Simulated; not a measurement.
# GaN (F-43m): V_N-V_Ga, q = −2, part 2 of 2

How does the lattice of GaN (F-43m) respond to V_N-V_Ga at charge −2, and which states lie at the filling edge? The model is a cell of 54 host atoms with 1 N and 1 Ga taken out.

Plane-wave PAW DFT, r2SCAN; relaxation and single points of a defect supercell at fixed charge in a uniform background.

So far: Starting point; Relaxing the atoms, r2SCAN.

### Step 3. Levels and charges at this geometry

Level of this step: plane-wave PAW DFT, r2SCAN; single point of a charged defect supercell on the structure relaxed with r2SCAN; PAW set soft_1.

This run also reports how far each state near the gap is spread, and the spin density at the nuclei.

Input file qm2_M2.point/input.yaml:

```yaml
crystal:
  checkpoint: "../qm2_M2.relax.run"
  host: checkpoint
total_charge: -2
basis:
  ecutwfc: 500
  xc_grid: 2
hamiltonian:
  xc: r2scan
  pseudopotentials: { kind: paw, paw: { folder: soft_1 } }
kpoints:
  mp_grid: { grid: [2, 2, 2], shift: [0.5, 0.5, 0.5] }
magnetization:
  spin_polarized: true
  initial_magnetization: 2
  spin_locking: { lock_magnetization: hard }
scf:
  occupations: { method: fermi_dirac, width: 0.01 }
  max_iter: 80
output:
  forces: true
  eigenvalues: true
  charged_corrections:
    epsilon: 6.0
    static_epsilon: 10.56
    defect_position: [0.375, 0.375, 0.541667]
  eigenstates: { localisation: true }
  populations: true
  efg: {}
checkpoint:
  read: "../qm2_M2.relax.run"
  write: "../qm2_M2.point.run"
  compress: false
  write_wavefunctions: false
  write_every: 100000
```

The run is started by

```bash
$ dft run input.yaml --threads 8 --pin off --max-ram 15073MiB --backend cpu --events-out ev --progress --plain --runs-dir out
```

Numbers of over 12 decimals in the logs are rounded to 6 here.

What it wrote:

```text
[...]
crystal.checkpoint: the structure is that of <dir>, a `relax` run, at its step 8: its result, under r2scan at a charge of -2 e; 52 atoms read, 0 with a starting moment; crystal.structure_sha256 for this input is
[...]
Crystal: 52 atoms, lattice volume = 614.353 Å³
Basis set: ecut = 500 eV, 15593 PW (Γ), exchange–correlation on 144×144×144 points (8 copies of the dense FFT grid, shifted against one another)
Bands: 288, of which v1, the nominal top of the filled ones, is band 235 counted from 1 (234 counted from 0)
Symmetry: 1 space group operations
[...]
k-points: 4 of 8 (time reversal used)
[...]
Stability of the state it starts from, as read at its close in the collinear treatment: not read, because the mixer in use, unlike msr1, does not test its closes by its own steps (another_mixer); its run was given moments
Starting moments: Σ|m| = 2 μB on 52 of 52 sites; this step starts from the density that it was given
[...]
SCF iter   2: F=-108557.742324 eV  HF=-108557.742324 eV  |F-HF|=5.78e-9  |Δ(HF+E_count)|=   1.41e-9  Δρ=6.88e-7 (↑4.39e-7 ↓6.88e-7)  dr2=1.17e-8  dr2_τ=3.77e-11  dr2_m=1.77e-10  M=2.000 μB ∫|m|=2.279 μB  ethr=3.96e-12  ⟨swp⟩=1.0  Hψ=6334  notcnv=0
SCF 1 converged in 2 iterations: F = -108557.742324 eV  dr2 = 1.17e-8
[...]
this state was not tested for a lower state beside it, because the mixer in use, unlike msr1, does not test its closes by its own steps (another_mixer; see scf.mixing.algorithm and scf.lower_state_search)
SCF converged after 2 iterations
Magnetization: 2.0000 μB (236.0000 up, 234.0000 down)
Absolute magnetization: 2.2566 μB (∫|ρ↑−ρ↓|, with the PAW one-centre terms)
[...]
Per-site moments (μB) at R_I (Å): [(0.000471273, 0.802488), (0.0017787, 0.801982), (0.00439245, 0.801982), [... 49 left out ...]
Free energy (F): -108557.742324 eV
[...]
Internal energy: -108557.742262 eV  (E = F + TS)
E sigma→0 (E₀):  -108557.742293 eV
Entropy (-TS):   -0.000061 eV (-0.001 meV/atom)
Fermi energy:    10.661800 (↑ 11.811055, ↓ 9.691279) eV
[...]
--- Forces (eV/Å), atoms counted from 1 ---
  atom   1  Ga    -0.00133645    -0.00119899    -0.00478642
  atom   2  N     -0.00362894     0.00576552    -0.00123965
  [... 9 atoms left out ...]
  atom  12  N     -0.00004224    -0.00100033    -0.00291381
  [... 9 atoms left out ...]
  atom  22  N     -0.00026545    -0.00986920    -0.00067172
  atom  23  Ga    -0.00405625    -0.00087449    -0.00503463
  atom  24  N     -0.00096965     0.00168331    -0.00128185
  [... 2 atoms left out ...]
  atom  27  Ga    -0.00635050     0.00619851    -0.00023863
  atom  28  N     -0.00318164     0.00295011     0.00429317
  [... 2 atoms left out ...]
  atom  31  Ga     0.01001554     0.00956211     0.00430932
  atom  32  N     -0.00479795    -0.00396307     0.00122567
  atom  33  Ga    -0.00233402     0.00167274     0.00036859
  [... 9 atoms left out ...]
  atom  43  Ga     0.00070649    -0.00381680     0.00014911
  [... 9 atoms left out ...]
  max |Σ_I F_I| component: 3.47e-3 eV/Å
--- PAW observables at the nuclei: V_zz in 10²¹ V/m², potentials from the cell's mean, atoms counted from 1 ---
  [... 22 lines on atoms farther from the defect left out ...]
  atom  12  N  V_zz =    -0.785947   η = 0.6377   by run symmetry: allowed
            electrostatic potential = -517.857313 V   contact ρ = 1413.451547 e/Å³   contact ρ_s (e/Å³): all electrons +0.539270, valence +0.890361
  [... 18 lines on atoms farther from the defect left out ...]
  atom  22  N  V_zz =    +1.543704   η = 0.4220   by run symmetry: allowed
[...]
atom  23  Ga V_zz =    -4.415280   η = 0.2353   by run symmetry: allowed
[...]
atom  24  N  V_zz =    -0.692091   η = 0.5673   by run symmetry: allowed
[...]
atom  27  Ga V_zz =    +3.970677   η = 0.4080   by run symmetry: allowed
[...]
atom  28  N  V_zz =    -1.746582   η = 0.0579   by run symmetry: allowed
[...]
atom  31  Ga V_zz =    +1.771482   η = 0.7236   by run symmetry: allowed
[...]
atom  32  N  V_zz =    +1.624602   η = 0.5489   by run symmetry: allowed
[...]
atom  33  Ga V_zz =    -5.041377   η = 0.2761   by run symmetry: allowed
[...]
atom  43  Ga V_zz =    +2.388154   η = 0.4267   by run symmetry: allowed
[...]
--- Charged-cell corrections in eV (Makov–Payne, q = -2.000 e, ε = 6.000 of the electrons, 10.560 with the ions) ---
[...]
E_corr1          = +1.630788  (monopole, q²α_M/2εL)
  F Makov-Payne    = n/a  (the rows are of the electrons' constant alone; dft place-levels tells what screens the charge)
[...]
--- Band table (eV; the first three rows and the last of 8) ---
[...]
[... further k-points left out ...]
--- Löwdin populations: 52 sites ---
  site symbol       q [e]    m [muB]
     0     Ga     12.1905     0.0022
     1      N      5.8254     0.0023
  [... 9 atoms left out ...]
    11      N      5.7689     0.3474
  [... 9 atoms left out ...]
    21      N      5.8038     0.0026
    22     Ga     12.1983    -0.0133
    23      N      5.7668     0.3510
  [... 2 atoms left out ...]
    26     Ga     12.4672     0.1726
    27      N      5.7993     0.2501
  [... 2 atoms left out ...]
    30     Ga     12.4825     0.0966
    31      N      5.8080     0.0182
    32     Ga     12.2011    -0.0096
  [... 9 atoms left out ...]
    42     Ga     12.4903     0.2704
  [... 9 atoms left out ...]
  spilling = 0.001843 (of n_electrons = 470.000000)
```

It took 54 s on 8 threads of Arm Neoverse V2, shared host; peak memory 7.7 GiB; 6.5 min of CPU time.

From eigenstates.tsv, first k-point; energies on the run's zero. The participation number counts the atoms that a state is spread over, of 52; bands count from 0.

```csv
spin,band,energy (eV),occupation,participation,largest share on,share
down,228,8.339,1.00,26.7,N28,0.08
down,229,8.357,1.00,23.4,N28,0.11
down,230,8.588,1.00,27.3,N24,0.09
down,231,8.668,1.00,27.7,N28,0.07
down,232,8.877,1.00,29.1,N28,0.06
down,233,9.619,1.00,3.9,N28,0.48
down,234,9.830,0.00,4.1,N24,0.35
down,235,11.823,0.00,40.3,Ga27,0.07
down,236,12.514,0.00,18.5,Ga27,0.14
down,237,12.822,0.00,12.1,Ga31,0.17
down,238,13.530,0.00,46.8,Ga37,0.04
up,230,8.398,1.00,32.7,N10,0.05
up,231,8.565,1.00,25.8,N12,0.07
up,232,8.737,1.00,25.7,N28,0.13
up,233,8.930,1.00,7.9,N12,0.27
up,234,8.969,1.00,6.5,N28,0.35
up,235,11.463,1.00,13.9,Ga27,0.16
up,236,12.062,0.00,38.3,Ga43,0.08
up,237,12.621,0.00,13.4,Ga31,0.17
up,238,13.437,0.00,44.3,Ga43,0.05
up,239,13.574,0.00,46.9,Ga35,0.03
up,240,13.606,0.00,45.6,Ga15,0.03
```

Under r2SCAN at the first k-point of a 2×2×2 shifted mesh, the highest filled state is spin up, spread over 14 of 52 atoms, and the lowest empty one, 1.63 eV below it, is spin down, spread over 4 of 52 atoms.

Valence electrons by atom (Löwdin), nearest atoms first, with the excess over far atoms of the same element, which can also hold differences between inequivalent host sites (the log counts sites from 0):

```csv
atom,distance from the centre (Å),electrons,excess
Ga31,2.23,12.483,0.289
Ga27,2.33,12.467,0.273
Ga43,2.36,12.490,0.296
N12,2.57,5.769,-0.054
N28,2.57,5.799,-0.024
N24,2.60,5.767,-0.057
N22,3.26,5.804,-0.020
Ga23,3.28,12.198,0.004
```

The largest moments in the atoms' spheres: N24 0.25, N12 0.25, N28 0.18, Ga43 0.06, N44 0.06, N10 0.06 μB.

Contact couplings A = (2/3) μ0 ge μB gN μN ρs / (2S h), for each element's most abundant magnetic isotope:

```csv
atom,isotope,distance from the centre (Å),contact spin density (e/Å³),A (MHz)
Ga43,69Ga,2.36,12.8,1021.0
Ga27,69Ga,2.33,8.04,640.5
Ga9,69Ga,5.12,1.04,83.2
Ga3,69Ga,5.11,0.872,69.5
Ga39,69Ga,3.28,-0.526,-41.9
Ga17,69Ga,3.28,-0.496,-39.5
Ga11,69Ga,3.31,-0.421,-33.5
Ga21,69Ga,5.11,0.395,31.5
Ga23,69Ga,3.28,-0.393,-31.3
Ga45,69Ga,3.31,-0.346,-27.6
```

From the caveats of place-levels on the r2SCAN run of this state at a 2×2×2 shifted mesh, each cut to its opening words:

- charge −2 (2 μB): it parts from the run at its places by a charge that spreads by about 1.9 Å along one vector (1.3 Å or more is wide), by its potential at epsilon 6, taken for [...]
- charge −2 (2 μB): its displacements don't fall off away from the defect: farther atoms stand 0.024 Å off the host's places
- charge −2 (2 μB): its moments are held at its close (magnetization.spin_locking), by a field of 0.900 eV a Bohr magneton, and its energy and levels are of the state that this [...]
- charge −2 (2 μB): flagged: stability check not made

### Step 4. Summary of results

```yaml
charge: −2
total_moment: 2.00 μB, locked in the input
energy_over_the_lowest_state_of_this_charge_uncorrected: 1.89 eV
energy_gained_in_the_first_finished_relaxation_of_this_state_as_set_up: 2.38 eV, from the randomly displaced start
largest_displacement_from_the_ideal_sites: 0.29 Å
atoms_nearest_to_the_centre: Ga 2.23, Ga 2.33, Ga 2.36, N 2.57, N 2.57, N 2.60 Å
correction_by_place_levels_image_charge_and_alignment_r2scan: 2.04 eV
highest_filled_state_at_the_first_k_point: spin up, spread over 14 of 52 atoms
lowest_empty_state_at_the_first_k_point: 1.63 eV below it, spin down, spread over 4 of 52 atoms
largest_moment_in_an_atom_s_sphere: 0.25 μB on N24; 1 other comes within a tenth of that
largest_contact_hyperfine_coupling: 1021 MHz (69Ga, Ga43)
```

At charge −2 the cell relaxes by 2.38 eV from its start (a figure that depends in part on that start) in its first finished relaxation; after the last one (r2SCAN) atoms stand up to 0.29 Å from the ideal sites; at the first k-point the highest filled state is spread over 14 of 52 atoms and the lowest empty one lies 1.63 eV below it. place-levels (r2SCAN) holds charge −2 at 0 μB (lowest) and 2 μB (1.87 eV over the lowest), and puts (−1/−2) at 1.60 eV above the valence top, with a gap of 2.17 eV. Another run of this charge, with another spin or start, lies 1.89 eV lower under r2SCAN at a 2×2×2 shifted mesh, so this is not the ground state. The energy fell by 2.385 eV from the randomly displaced start; against the sites as typed, Ga31 ends farthest off, by 0.29 Å, once the mean shift is taken out. What this leaves open: r2SCAN makes the gap too small and tends to spread out bound carriers.

[Logs are printed without paths, hosts, clocks, repeated set-up lines and the standing remarks that a program may print on its own settings, such as how far it seeks lower states.]

[Hosts, paths, dates, database ids (printed as entryN), source tags and the programs' standing remarks are cut or masked in the printed files.]

[A defect's name tells the site on which it was built; relaxed atoms can leave that site.]

[For some hosts the program warned that the k-mesh of the response run may be too coarse for force constants and the static dielectric constant; such warnings are not shown here.]
